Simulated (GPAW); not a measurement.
## BeTe (F-43m): changed settings of a GW run in GPAW

What do changed inputs do to GW on BeTe (F-43m)?

Main program and level: GPAW 26.7.0; PBE and many-body steps on it, plane waves.

The database entry behind the starting cell differs from later determinations by our own check (an axis about 1.5 % short against later determinations), so it need not match the best structure at ambient conditions.

### 1. Starting point

Symmetry: F-43m, No. 216, cubic system. Conventional cell: a = 5.540 Å, b = 5.540 Å, c = 5.540 Å, α = 90.00°, β = 90.00°, γ = 90.00°. Nearest to Be lie 4 Te at 2.40 Å. Te has 4 Be at 2.40 Å nearest. Farther neighbours and most contacts between anions are not listed.

Structure file:

```xyz
2
Lattice="0.0000 2.7700 2.7700 2.7700 0.0000 2.7700 2.7700 2.7700 0.0000" Properties=species:S:1:pos:R:3 pbc="T T T"
Be    0.0000    0.0000    0.0000
Te    1.3850    1.3850    1.3850
```

The cell and positions come from the Crystallography Open Database and are kept as given unless a step says otherwise. Spin-orbit coupling is left out unless a step names it.

### 2. Base

This step: GPAW 26.7.0; G0W0 on PBE, plane waves, PAW.

Now the one-shot GW correction: screening in the RPA, then the self-energy of the levels asked for.

File run.py:

```python
import json
import numpy as np
from gpaw.mpi import world
from gpaw.response.g0w0 import G0W0

gw = G0W0('full.gpw',
    filename='gw',
    kpts=[0, 5],
    bands=(2, 6),
    ecut=125,
    nbands=134,
    integrate_gamma='WS',
    mpa={'npoles': 4, 'wrange': [0, 40], 'varpi': 20.0, 'eta0': 0.01, 'eta_rest': 1.0, 'alpha': 1})
gw.calculate()
res = {mode: {k: v for k, v in r.items() if k != 'sigma_eskwn'}
       for mode, r in gw.all_results.items()}

if world.rank == 0:
    with open('result.json', 'w') as f:
        json.dump(res, f, default=lambda x: x.tolist())
```

Launch:

```bash
> mpirun -n 4 gpaw python run.py
```

Numbers of over 12 decimals in the logs are rounded to 6 here.

What it wrote:

```text
Using integrator: PointIntegrator
FrequencyGridDescriptor(from 0.000+0.010j to 40.000+20.000j eV, 8 points)
Nonperiodic BCs:  [False False False]
Using integrator: PointIntegrator
FrequencyGridDescriptor(from 0.000+0.010j to 40.000+20.000j eV, 8 points)
Nonperiodic BCs:  [False False False]
  ___  _ _ _
 |   || | | |
 | | || | | |
 |__ ||_____|
 |___|

BZ k-points: Symmetries present (total): 24

  [... matrices ...]
64 k-points: 4 x 4 x 4 Monkhorst-Pack grid + [1/8,1/8,1/8]
8 k-points in the irreducible part of the Brillouin zone
       k-points in crystal coordinates                weights
   0:     0.00000000    0.00000000    0.00000000          1/64
   1:     0.25000000    0.25000000    0.00000000          6/64
   2:     0.25000000    0.25000000    0.25000000          8/64
   3:     0.50000000    0.25000000   -0.25000000          6/64
   4:     0.50000000    0.25000000    0.25000000         12/64
   5:     0.50000000    0.50000000    0.00000000          3/64
   6:     0.50000000    0.50000000    0.25000000         24/64
   7:     0.50000000    0.50000000    0.50000000          4/64

Distributing spins, k-points and bands (1 x 2 x 4) over 4 processes
Number of blocks: 1

Quasi particle states:
k-points (IBZ indices): [0, 5]
Band range: (2, 6)
  [... matrices ...]
Computational parameters:
Plane wave cut-off: 125 eV
Number of bands: 134
Coulomb cutoff: None
Broadening: 0.1 eV

fxc modes: GW
Kernel: RPA
Using multipole approximation:
  Number of poles: 4
  Energy range: Re(E[-1]) = 1.470 Hartree
  Imaginary range: Im(E[-1]) = 0.735 Hartree
  Imaginary shift: Im(E[1]) = 0.037 Hartree
  Imaginary Origin shift: Im(E[0])= 0.000 Hartree
Summing all q:

Calculating screened Coulomb potential
No Coulomb truncation
FrequencyGridDescriptor(from 0.000+0.010j to 40.000+20.000j eV, 8 points)
Removing empty qpoint cache files...

Calculating chi0 body with:
    Ground state adapter containing:
    Number of spins: 1
    Number of kpoints: 64
    Number of irreducible kpoints: 8
    Number of completely occupied states: 4
    Number of partially occupied states: 4
    Occupied states memory: 0.84375 M / cpu

    Linear response parametrization:
    q_c: [0.0, 0.0, 0.0]
    Number of frequency points: 8
    Planewave cutoff: 125.0
    Number of bands: 134
    Number of planewaves: 137
    Broadening (eta): 1e-06
    comm.size: 4
    kncomm.size: 4
    blockcomm.size: 1

    Memory estimate of potentially large arrays:
        chi0_wGG: 2.291138 M / cpu
Integrating chi0 body.

Symmetries of q_c:
    Direct symmetries (Uq -> q): 24
    Indirect symmetries (TUq -> q): 24
In total 48 allowed symmetries.

  [... matrices ...]
8 groups of equivalent kpoints. 87.5% reduction.

Integral kind: response function
Integrating chi0 head and wings.

Symmetries of q_c:
    Direct symmetries (Uq -> q): 24
    Indirect symmetries (TUq -> q): 24
In total 48 allowed symmetries.

  [... matrices ...]
8 groups of equivalent kpoints. 87.5% reduction.

Integral kind: response function wings

Calculating chi0 body with:
    Ground state adapter containing:
    Number of spins: 1
    Number of kpoints: 64
    Number of irreducible kpoints: 8
    Number of completely occupied states: 4
    Number of partially occupied states: 4
    Occupied states memory: 0.84375 M / cpu

    Linear response parametrization:
[... the further q-points ...]

Results:
f:      Occupation numbers
eps:     KS-eigenvalues [eV]
vxc:     KS vxc [eV]
exx:     Exact exchange [eV]
sigma:   Self-energies [eV]
dsigma:  Self-energy derivatives
Z:       Renormalization factors
qp:      QP-energies [eV]

k-point 0 (0): (0.000, 0.000, 0.000)                GW
band       f     eps     vxc     exx   sigma  dsigma       Z      qp
                                                                   GW
   2   1.000   5.561 -14.534 -16.259   0.975  -0.260   0.794   4.966
   3   1.000   5.561 -14.534 -16.259   0.975  -0.260   0.794   4.966
   4   0.000   9.146 -10.888  -6.384  -4.059  -0.273   0.786   9.496
   5   0.000   9.146 -10.888  -6.384  -4.059  -0.273   0.786   9.496

k-point 1 (5): (0.500, 0.500, 0.000)                GW
band       f     eps     vxc     exx   sigma  dsigma       Z      qp
                                                                   GW
   2   1.000   2.726 -12.666 -15.505   1.850  -0.300   0.769   1.965
   3   1.000   2.726 -12.666 -15.505   1.850  -0.300   0.769   1.965
   4   0.000   7.420  -9.495  -5.605  -3.729  -0.243   0.804   7.549
   5   0.000   8.171 -10.359  -6.377  -3.836  -0.257   0.796   8.287
```

Wall time 43 s (4 MPI ranks of Arm Neoverse V1, shared host); peak memory 1.1 GiB; 2.9 min of CPU time.

Numbers from this step:

```
G0W0 gap on the points computed              : 2.583 eV
least direct G0W0 gap on the computed points : 4.529 eV
Z at the valence top                         : 0.7938
Z at the conduction bottom                   : 0.8044
starting gap on the mesh                     : 1.858 eV
k of the valence top                         : 0, 0, 0
k of the conduction bottom                   : 0.5, 0.5, 0
```

The gap on the mesh goes from 1.86 eV to 2.58 eV, a correction of +0.72 eV.

### 3. Number of poles

run.py, as its differences from that of step 2:

```diff
@@ -12,3 +12,3 @@
     integrate_gamma='WS',
-    mpa={'npoles': 4, 'wrange': [0, 40], 'varpi': 20.0, 'eta0': 0.01, 'eta_rest': 1.0, 'alpha': 1})
+    mpa={'npoles': 3, 'wrange': [0, 30], 'varpi': 20.0, 'eta0': 0.01, 'eta_rest': 1.0, 'alpha': 1})
 gw.calculate()
```

Launch:

```bash
> mpirun -n 4 gpaw python run.py
```

What it wrote:

```text
Using integrator: PointIntegrator
FrequencyGridDescriptor(from 0.000+0.010j to 30.000+20.000j eV, 6 points)
Nonperiodic BCs:  [False False False]
Using integrator: PointIntegrator
FrequencyGridDescriptor(from 0.000+0.010j to 30.000+20.000j eV, 6 points)
Nonperiodic BCs:  [False False False]
  ___  _ _ _
 |   || | | |
 | | || | | |
 |__ ||_____|
 |___|

BZ k-points: Symmetries present (total): 24

  [... matrices ...]
64 k-points: 4 x 4 x 4 Monkhorst-Pack grid + [1/8,1/8,1/8]
8 k-points in the irreducible part of the Brillouin zone
       k-points in crystal coordinates                weights
   0:     0.00000000    0.00000000    0.00000000          1/64
   1:     0.25000000    0.25000000    0.00000000          6/64
   2:     0.25000000    0.25000000    0.25000000          8/64
[...]
6:     0.50000000    0.50000000    0.25000000         24/64
   7:     0.50000000    0.50000000    0.50000000          4/64

Distributing spins, k-points and bands (1 x 2 x 4) over 4 processes
Number of blocks: 1

Quasi particle states:
k-points (IBZ indices): [0, 5]
Band range: (2, 6)
  [... matrices ...]
Computational parameters:
Plane wave cut-off: 125 eV
Number of bands: 134
Coulomb cutoff: None
Broadening: 0.1 eV

fxc modes: GW
Kernel: RPA
Using multipole approximation:
  Number of poles: 3
  Energy range: Re(E[-1]) = 1.102 Hartree
  Imaginary range: Im(E[-1]) = 0.735 Hartree
  Imaginary shift: Im(E[1]) = 0.037 Hartree
  Imaginary Origin shift: Im(E[0])= 0.000 Hartree
Summing all q:

Calculating screened Coulomb potential
No Coulomb truncation
FrequencyGridDescriptor(from 0.000+0.010j to 30.000+20.000j eV, 6 points)
Removing empty qpoint cache files...

Calculating chi0 body with:
    Ground state adapter containing:
    Number of spins: 1
[...]
Number of frequency points: 6
    Planewave cutoff: 125.0
    Number of bands: 134
    Number of planewaves: 137
    Broadening (eta): 1e-06
    comm.size: 4
    kncomm.size: 4
    blockcomm.size: 1

    Memory estimate of potentially large arrays:
        chi0_wGG: 1.718353 M / cpu
Integrating chi0 body.

Symmetries of q_c:
    Direct symmetries (Uq -> q): 24
    Indirect symmetries (TUq -> q): 24
In total 48 allowed symmetries.

  [... matrices ...]
8 groups of equivalent kpoints. 87.5% reduction.

Integral kind: response function
Integrating chi0 head and wings.

Symmetries of q_c:
    Direct symmetries (Uq -> q): 24
    Indirect symmetries (TUq -> q): 24
In total 48 allowed symmetries.

  [... matrices ...]
8 groups of equivalent kpoints. 87.5% reduction.

Integral kind: response function wings

Calculating chi0 body with:
    Ground state adapter containing:
    Number of spins: 1
    Number of kpoints: 64
    Number of irreducible kpoints: 8
    Number of completely occupied states: 4
    Number of partially occupied states: 4
    Occupied states memory: 0.84375 M / cpu

    Linear response parametrization:
[... the further q-points ...]

Results:
f:      Occupation numbers
eps:     KS-eigenvalues [eV]
vxc:     KS vxc [eV]
exx:     Exact exchange [eV]
sigma:   Self-energies [eV]
dsigma:  Self-energy derivatives
Z:       Renormalization factors
qp:      QP-energies [eV]

k-point 0 (0): (0.000, 0.000, 0.000)                GW
band       f     eps     vxc     exx   sigma  dsigma       Z      qp
                                                                   GW
   2   1.000   5.561 -14.534 -16.259   0.997  -0.259   0.794   4.983
   3   1.000   5.561 -14.534 -16.259   0.997  -0.259   0.794   4.983
   4   0.000   9.146 -10.888  -6.384  -4.050  -0.272   0.786   9.503
[...]
k-point 1 (5): (0.500, 0.500, 0.000)                GW
band       f     eps     vxc     exx   sigma  dsigma       Z      qp
                                                                   GW
[...]
4   0.000   7.420  -9.495  -5.605  -3.721  -0.242   0.805   7.556
   5   0.000   8.171 -10.359  -6.377  -3.830  -0.256   0.796   8.292
```

It took 39 s on 4 MPI ranks; peak memory 1.1 GiB.

Numbers from this step:

```yaml
g0w0_gap_on_the_points_computed: 2.573 eV
least_direct_g0w0_gap_on_the_computed_points: 4.520 eV
z_at_the_valence_top: 0.7942
z_at_the_conduction_bottom: 0.8049
starting_gap_on_the_mesh: 1.858 eV
k_of_the_valence_top: 0, 0, 0
k_of_the_conduction_bottom: 0.5, 0.5, 0
```

Against G0W0 in GPAW (4×4×4 mesh, 134 bands, screening to 125 eV, multipole), the gap moves by −0.010 eV.

### 4. The runs together

Times are wall times on 4 MPI ranks of Arm Neoverse V1, shared host, good to a factor of about two.

```
            run   mesh  bands  screening cutoff (eV)  DFT gap (eV)  gap on the mesh (eV)  direct (eV)  time
           base  4×4×4    134                    125         1.858                 2.583        4.529  43 s
number of poles  4×4×4    134                    125         1.858                 2.573        4.520  39 s
```

### 5. What came out

```yaml
base: 2.583 eV
number_of_poles: 2.573 eV
known_limits: not at the basis limit; no spin-orbit coupling; coarse k mesh
```

**Reading.** Number of poles: −0.010 eV against base. Bands and cutoff are finite, so the gap is not at the basis limit. The miss can reach some tenths of an eV and take either sign; the mesh is an error of its own. These stock PAW sets were not made for GW; the filled d or f shell of Te lies in the frozen core, which bears on start and correction. In the G0W0 runs levels were corrected at 2 k points alone, so a gap called «on the mesh» is the least over those, and an edge elsewhere would be missed. The 4×4×4 mesh is coarse for this cell, which bears on the long-range parts of exchange and screening. The many-body steps are scalar-relativistic: spin-orbit coupling is not in them.

[Paths, hosts, dates, memory and timing lines, banners, echoed tables and standing remarks are left out of the program output.]

[Logs are printed without paths, hosts, clocks, repeated set-up lines and the standing remarks that a program may print on its own settings, such as how far it seeks lower states.]

[Runs of the session that timed out or met a known fault of the program may be left out.]

[Hosts, paths, dates, database ids (printed as entryN), source tags and the programs' standing remarks are cut or masked in the printed files.]
